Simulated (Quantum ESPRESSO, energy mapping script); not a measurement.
# CrB2: exchange couplings from total energies, part 2 of 2

Aim: the exchange couplings of CrB2 from the energies of a few collinear orders, and the ordering temperature that they give.

PBE; plane waves, collinear spin, no spin–orbit coupling.

So far. Step 5 (Run 4 (compensated +−; cell B, 6 atoms)): The run ends antiferromagnetic, 19.91 meV a magnetic atom above the parallel order of its cell (energies taken at zero occupation width, not the printed F). Step 6 (Parallel start in cell C (6 atoms)): The run ends ferromagnetic. For each magnetic atom its energy differs from the parallel run of the first cell by 0.27 meV, an error that one common reference would have brought in.

### 7. Order 6: compensated +−, cell C of 6 atoms

Level of this step: PBE, GBRV potentials (Quantum ESPRESSO).

This order reverses 4 of the 6 neighbours at 2.97 Å, 0 of the 2 neighbours at 3.07 Å and 8 of the 12 neighbours at 4.27 Å, counted for an average magnetic atom.

The input, pw.in:

```
&control
  calculation = 'scf'
  prefix = 'pw'
  outdir = './tmp/'
  pseudo_dir = './pseudo/'
  verbosity = 'low'
/
&system
  ibrav = 0
  nat = 6
  ntyp = 3
  ecutwfc = 45
  ecutrho = 360
  nbnd = 31
  occupations = 'smearing'
  smearing = 'fd'
  degauss = 0.00734986
  nspin = 2
  starting_magnetization(1) = 0.1786
  starting_magnetization(2) = -0.1786
/
&electrons
  conv_thr = 1.5e-08
  electron_maxstep = 120
  mixing_beta = 0.3
  mixing_mode = 'plain'
/
ATOMIC_SPECIES
  Cr1 51.9961 Cr.upf
  Cr2 51.9961 Cr.upf
  B 10.8100 B.upf
CELL_PARAMETERS angstrom
  -2.97000000 0.00000000 0.00000000
  0.00000000 0.00000000 -3.07000000
  0.00000000 -5.14419090 0.00000000
ATOMIC_POSITIONS crystal
  Cr1 0.50000000 0.00000000 0.50000000
  Cr2 0.00000000 0.00000000 0.00000000
  B 0.50000000 0.50000000 0.16666667
  B 0.00000000 0.50000000 0.66666667
  B 0.00000000 0.50000000 0.33333333
  B 0.50000000 0.50000000 0.83333333
K_POINTS automatic
  11 11 7 0 0 0
```

The run is started by

```
$ OMP_NUM_THREADS=1 mpirun -n 4 pw.x -nk 4 -in pw.in > pw.out
```

The log of the run:

```text
[banner, memory and clock lines left out]
Program PWSCF v.7.5 starts
[...]
unit-cell volume          =     316.5254 (a.u.)^3
     number of atoms/cell      =            6
[...]
number of electrons       =        40.00
     number of Kohn-Sham states=           31
     kinetic-energy cutoff     =      45.0000  Ry
     charge density cutoff     =     360.0000  Ry
[...]
internal energy E=F+TS    =    -376.71348932 Ry
     The total energy is F=E-TS. E is the sum of the following terms:
     one-electron contribution =    -138.60848731 Ry
     hartree contribution      =      91.85642346 Ry
     xc contribution           =     -57.22945753 Ry
     ewald contribution        =    -272.73196794 Ry
     total magnetization       =     0.00 Bohr mag/cell
     absolute magnetization    =     2.98 Bohr mag/cell
     convergence has been achieved in  15 iterations
[key lines of the parts left out:]
!    total energy              =    -376.72105375 Ry
the Fermi energy is    16.5272 ev
```

Elapsed: 67 s, on 4 MPI ranks of Arm Neoverse V2, shared host; peak memory 0.6 GiB; 4.4 min of CPU time.

The run ends antiferromagnetic, 45.83 meV a magnetic atom below the parallel order of its cell (energies taken at zero occupation width, not the printed F).

### 8. Parallel start in cell D (9 atoms)

A new cell needs its own zero of energy.

The input, pw.in:

```
&control
  calculation = 'scf'
  prefix = 'pw'
  outdir = './tmp/'
  pseudo_dir = './pseudo/'
  verbosity = 'low'
/
&system
  ibrav = 0
  nat = 9
  ntyp = 2
  ecutwfc = 45
  ecutrho = 360
  nbnd = 49
  occupations = 'smearing'
  smearing = 'fd'
  degauss = 0.00734986
  nspin = 2
  starting_magnetization(1) = 0.1786
/
&electrons
  conv_thr = 2.2e-08
  electron_maxstep = 120
  mixing_beta = 0.3
  mixing_mode = 'plain'
/
ATOMIC_SPECIES
  Cr 51.9961 Cr.upf
  B 10.8100 B.upf
CELL_PARAMETERS angstrom
  1.48500000 -2.57209545 -3.07000000
  -2.97000000 0.00000000 -3.07000000
  1.48500000 2.57209545 -3.07000000
ATOMIC_POSITIONS crystal
  Cr 0.66666667 0.66666667 0.66666667
  Cr 0.33333333 0.33333333 0.33333333
  Cr 0.00000000 0.00000000 0.00000000
  B 0.16666667 0.50000000 0.83333333
  B 0.83333333 0.16666667 0.50000000
  B 0.50000000 0.83333333 0.16666667
  B 0.50000000 0.16666667 0.83333333
  B 0.16666667 0.83333333 0.50000000
  B 0.83333333 0.50000000 0.16666667
K_POINTS automatic
  8 8 8 0 0 0
```

The log of the run:

```text
[banner, memory and clock lines left out]
Program PWSCF v.7.5 starts
[...]
unit-cell volume          =     474.7880 (a.u.)^3
     number of atoms/cell      =            9
[...]
number of electrons       =        60.00
     number of Kohn-Sham states=           49
     kinetic-energy cutoff     =      45.0000  Ry
     charge density cutoff     =     360.0000  Ry
[...]
internal energy E=F+TS    =    -565.05833517 Ry
     The total energy is F=E-TS. E is the sum of the following terms:
     one-electron contribution =    -207.92533461 Ry
     hartree contribution      =     137.79324238 Ry
     xc contribution           =     -85.82829103 Ry
     ewald contribution        =    -409.09795191 Ry
     total magnetization       =     3.90 Bohr mag/cell
     absolute magnetization    =     4.21 Bohr mag/cell
     convergence has been achieved in  17 iterations
[key lines of the parts left out:]
!    total energy              =    -565.07351778 Ry
the Fermi energy is    16.4696 ev
```

Wall time 98 s (4 MPI ranks); peak memory 0.73 GiB.

The run ends ferromagnetic. For each magnetic atom its energy differs from the parallel run of the first cell by -0.29 meV, an error that one common reference would have brought in.

### 9. Order 8: uncompensated ++−, cell D of 9 atoms

This order reverses 4 of the 6 neighbours at 2.97 Å, 1.33 of the 2 neighbours at 3.07 Å and 4 of the 12 neighbours at 4.27 Å, counted for an average magnetic atom.

pw.in: that of step 8 with these lines changed.

```diff
@@ -10,6 +10,6 @@
   nat = 9
-  ntyp = 2
+  ntyp = 3
   ecutwfc = 45
   ecutrho = 360
-  nbnd = 49
+  nbnd = 46
   occupations = 'smearing'
@@ -19,2 +19,3 @@
   starting_magnetization(1) = 0.1786
+  starting_magnetization(2) = -0.1786
 /
@@ -27,3 +28,4 @@
 ATOMIC_SPECIES
-  Cr 51.9961 Cr.upf
+  Cr1 51.9961 Cr.upf
+  Cr2 51.9961 Cr.upf
   B 10.8100 B.upf
@@ -34,5 +36,5 @@
 ATOMIC_POSITIONS crystal
-  Cr 0.66666667 0.66666667 0.66666667
-  Cr 0.33333333 0.33333333 0.33333333
-  Cr 0.00000000 0.00000000 0.00000000
+  Cr1 0.66666667 0.66666667 0.66666667
+  Cr1 0.33333333 0.33333333 0.33333333
+  Cr2 0.00000000 0.00000000 0.00000000
   B 0.16666667 0.50000000 0.83333333
```

The log of the run:

```text
[banner, memory and clock lines left out]
Program PWSCF v.7.5 starts
[...]
unit-cell volume          =     474.7880 (a.u.)^3
     number of atoms/cell      =            9
[...]
number of electrons       =        60.00
     number of Kohn-Sham states=           46
     kinetic-energy cutoff     =      45.0000  Ry
     charge density cutoff     =     360.0000  Ry
[...]
internal energy E=F+TS    =    -565.05450653 Ry
     The total energy is F=E-TS. E is the sum of the following terms:
     one-electron contribution =    -207.85539447 Ry
     hartree contribution      =     137.67822393 Ry
     xc contribution           =     -85.77938409 Ry
     ewald contribution        =    -409.09795191 Ry
     total magnetization       =     0.93 Bohr mag/cell
     absolute magnetization    =     3.61 Bohr mag/cell
     convergence has been achieved in  18 iterations
[key lines of the parts left out:]
!    total energy              =    -565.06951285 Ry
the Fermi energy is    16.5449 ev
```

Elapsed: 1.7 min, on 4 MPI ranks; peak memory 0.69 GiB; 6.8 min of CPU time.

The run ends ferrimagnetic, 17.76 meV a magnetic atom above the parallel order of its cell (energies taken at zero occupation width, not the printed F).

### 10. Parallel start in cell E (9 atoms)

A new cell needs its own zero of energy.

This run holds the same structure in another cell (a 4.272 → 2.970 Å, b 4.272 → 2.970 Å, c 4.272 → 9.210 Å, α 74.0 → 90.0°, β 74.0 → 90.0°, γ 74.0 → 120.0°).

The input, pw.in:

```
&control
  calculation = 'scf'
  prefix = 'pw'
  outdir = './tmp/'
  pseudo_dir = './pseudo/'
  verbosity = 'low'
/
&system
  ibrav = 0
  nat = 9
  ntyp = 2
  ecutwfc = 45
  ecutrho = 360
  nbnd = 49
  occupations = 'smearing'
  smearing = 'fd'
  degauss = 0.00734986
  nspin = 2
  starting_magnetization(1) = 0.1786
/
&electrons
  conv_thr = 2.2e-08
  electron_maxstep = 120
  mixing_beta = 0.3
  mixing_mode = 'plain'
/
ATOMIC_SPECIES
  Cr 51.9961 Cr.upf
  B 10.8100 B.upf
CELL_PARAMETERS angstrom
  2.97000000 0.00000000 0.00000000
  -1.48500000 2.57209545 0.00000000
  0.00000000 0.00000000 9.21000000
ATOMIC_POSITIONS crystal
  Cr 0.00000000 0.00000000 0.00000000
  Cr 0.00000000 0.00000000 0.33333333
  Cr 0.00000000 0.00000000 0.66666667
  B 0.33333333 0.66666667 0.16666667
  B 0.33333333 0.66666667 0.50000000
  B 0.33333333 0.66666667 0.83333333
  B 0.66666667 0.33333333 0.16666667
  B 0.66666667 0.33333333 0.50000000
  B 0.66666667 0.33333333 0.83333333
K_POINTS automatic
  13 13 4 0 0 0
```

The log of the run:

```text
[banner, memory and clock lines left out]
Program PWSCF v.7.5 starts
[...]
unit-cell volume          =     474.7880 (a.u.)^3
     number of atoms/cell      =            9
[...]
number of electrons       =        60.00
     number of Kohn-Sham states=           49
     kinetic-energy cutoff     =      45.0000  Ry
     charge density cutoff     =     360.0000  Ry
[...]
internal energy E=F+TS    =    -565.05815935 Ry
     The total energy is F=E-TS. E is the sum of the following terms:
     one-electron contribution =    -207.92185546 Ry
     hartree contribution      =     137.78372876 Ry
     xc contribution           =     -85.82208075 Ry
     ewald contribution        =    -409.09795191 Ry
     total magnetization       =     3.81 Bohr mag/cell
     absolute magnetization    =     4.12 Bohr mag/cell
     convergence has been achieved in  18 iterations
[key lines of the parts left out:]
!    total energy              =    -565.07348392 Ry
the Fermi energy is    16.4704 ev
```

The job ended after 98 s (4 MPI ranks; peak memory 0.59 GiB; 6.5 min of CPU time).

The run ends ferromagnetic. For each magnetic atom its energy differs from the parallel run of the first cell by 0.18 meV, an error that one common reference would have brought in.

### 11. Run 10 (uncompensated ++−; cell E, 9 atoms)

This order reverses 0 of the 6 neighbours at 2.97 Å, 1.33 of the 2 neighbours at 3.07 Å and 8 of the 12 neighbours at 4.27 Å, counted for an average magnetic atom.

pw.in: that of step 10 with these lines changed.

```diff
@@ -10,6 +10,6 @@
   nat = 9
-  ntyp = 2
+  ntyp = 3
   ecutwfc = 45
   ecutrho = 360
-  nbnd = 49
+  nbnd = 46
   occupations = 'smearing'
@@ -19,2 +19,3 @@
   starting_magnetization(1) = 0.1786
+  starting_magnetization(2) = -0.1786
 /
@@ -27,3 +28,4 @@
 ATOMIC_SPECIES
-  Cr 51.9961 Cr.upf
+  Cr1 51.9961 Cr.upf
+  Cr2 51.9961 Cr.upf
   B 10.8100 B.upf
@@ -34,5 +36,5 @@
 ATOMIC_POSITIONS crystal
-  Cr 0.00000000 0.00000000 0.00000000
-  Cr 0.00000000 0.00000000 0.33333333
-  Cr 0.00000000 0.00000000 0.66666667
+  Cr1 0.00000000 0.00000000 0.00000000
+  Cr1 0.00000000 0.00000000 0.33333333
+  Cr2 0.00000000 0.00000000 0.66666667
   B 0.33333333 0.66666667 0.16666667
```

The log of the run:

```text
[banner, memory and clock lines left out]
Program PWSCF v.7.5 starts
[...]
unit-cell volume          =     474.7880 (a.u.)^3
     number of atoms/cell      =            9
[...]
number of electrons       =        60.00
     number of Kohn-Sham states=           46
     kinetic-energy cutoff     =      45.0000  Ry
     charge density cutoff     =     360.0000  Ry
[...]
internal energy E=F+TS    =    -565.05401648 Ry
     The total energy is F=E-TS. E is the sum of the following terms:
     one-electron contribution =    -207.90601967 Ry
     hartree contribution      =     137.78753310 Ry
     xc contribution           =     -85.83757799 Ry
     ewald contribution        =    -409.09795191 Ry
     total magnetization       =     0.89 Bohr mag/cell
     absolute magnetization    =     4.52 Bohr mag/cell
     convergence has been achieved in  23 iterations
[key lines of the parts left out:]
!    total energy              =    -565.07152263 Ry
the Fermi energy is    16.4541 ev
```

Run time: 1.9 min. Hardware: 4 MPI ranks; peak memory 0.67 GiB.

The run ends ferrimagnetic, 13.84 meV a magnetic atom above the parallel order of its cell (energies taken at zero occupation width, not the printed F).

### 12. Mapping onto a Heisenberg model

Each energy difference is a sum of couplings weighted by the pairs that the order reverses. A few near shells are fitted to the differences by least squares. Energies are those extrapolated to zero occupation width, not the free energies F.

The orders side by side; each is measured from the parallel order in the same cell and on the same mesh:

| order | atoms | energy (meV a magnetic atom) | moments (μB) | moments kept as typed | opposed neighbours at 2.97, 3.07, 4.27 Å |
| --- | --- | --- | --- | --- | --- |
| parallel in cell A | 6 | 0.00 | 1.23 | yes | 0, 0, 0 |
| compensated +− in cell A | 6 | 3.06 | 1.33 | yes | 4, 2, 4 |
| parallel in cell B | 6 | 0.00 | 1.21 | yes | 0, 0, 0 |
| compensated +− in cell B | 6 | 19.91 | 1.37 | yes | 0, 2, 12 |
| parallel in cell C | 6 | 0.00 | 1.21 | yes | 0, 0, 0 |
| compensated +− in cell C | 6 | -45.83 | 1.28 | yes | 4, 0, 8 |
| parallel in cell D | 9 | 0.00 | 1.24 | yes | 0, 0, 0 |
| uncompensated ++− in cell D | 9 | 17.76 | 1.00 to 1.12 | yes | 4, 1.33, 4 |
| parallel in cell E | 9 | 0.00 | 1.21 | yes | 0, 0, 0 |
| uncompensated ++− in cell E | 9 | 13.84 | 1.18 to 1.49 | yes | 0, 1.33, 8 |

Couplings from the energies, with E = −Σ J e·e over ordered pairs:

| pair | distance (Å) | neighbours | J (meV) |
| --- | --- | --- | --- |
| Cr–Cr | 2.97 | 6 | -0.358 |
| Cr–Cr | 3.07 | 2 | 10.4 |
| Cr–Cr | 4.27 | 12 | -0.897 |
| Cr–Cr | 5.14 | 6 | -3.58 |

Adding the shell at 6.14 Å gives -0.42, 10, -0.91, -3.5 and 0.21 meV, an exact solve that tests nothing.

Limits of this fit: moments change by up to 23 % between orders; near shells that these orders cannot separate enter the values.

### 13. Results

```
lowest order tried                                              : compensated +− in cell C
largest fitted value (a combination of shells), Cr–Cr at 3.07 Å : 10.4 meV
```

**Reading.** Of the orders tried, CrB2 prefers the order “compensated +− in cell C” under PBE, QE, GBRV, with 4 of 6 neighbours at 2.97 Å, 0 of 2 neighbours at 3.07 Å and 8 of 12 neighbours at 4.27 Å opposed. The largest fitted coupling is the Cr–Cr pair at 3.07 Å, ferromagnetic at 10 meV. The orders also reverse pairs at 5.94 Å, which are not fitted, so the fitted values hold their part too. With 5 differences for 4 couplings the fit misses by 0.39 meV at most, a small part of the spread. In the fitted orders moments change by up to 23 % against the parallel run of the same cell, so a model of fixed spins is doubtful here. Every order is gapless on its mesh at this level. In a metal exchange reaches farther, and a short model of fixed moments is less apt. With a near shell that the orders cannot separate, no temperature is given.

10 further runs of the session are left out of this account and of its counts and ranges: runs hit by known faults of a program or its files, repeats, responses too ill-conditioned to give a U, cells squeezed past sense, harmless faults, or fits whose shells could not be counted again from the structure.

[Logs and program files are shortened in this print: banners, set-up blocks, solver, clock and traceback lines can be left out without a mark of their own.]

[Logs are printed without paths, hosts, clocks, repeated set-up lines and the standing remarks that a program may print on its own settings, such as how far it seeks lower states.]

[Hosts, paths, dates, database ids (printed as entryN), source tags and the programs' standing remarks are cut or masked in the printed files.]

[Where a cell is said to come from a database of computed structures, the database is the Materials Project.]
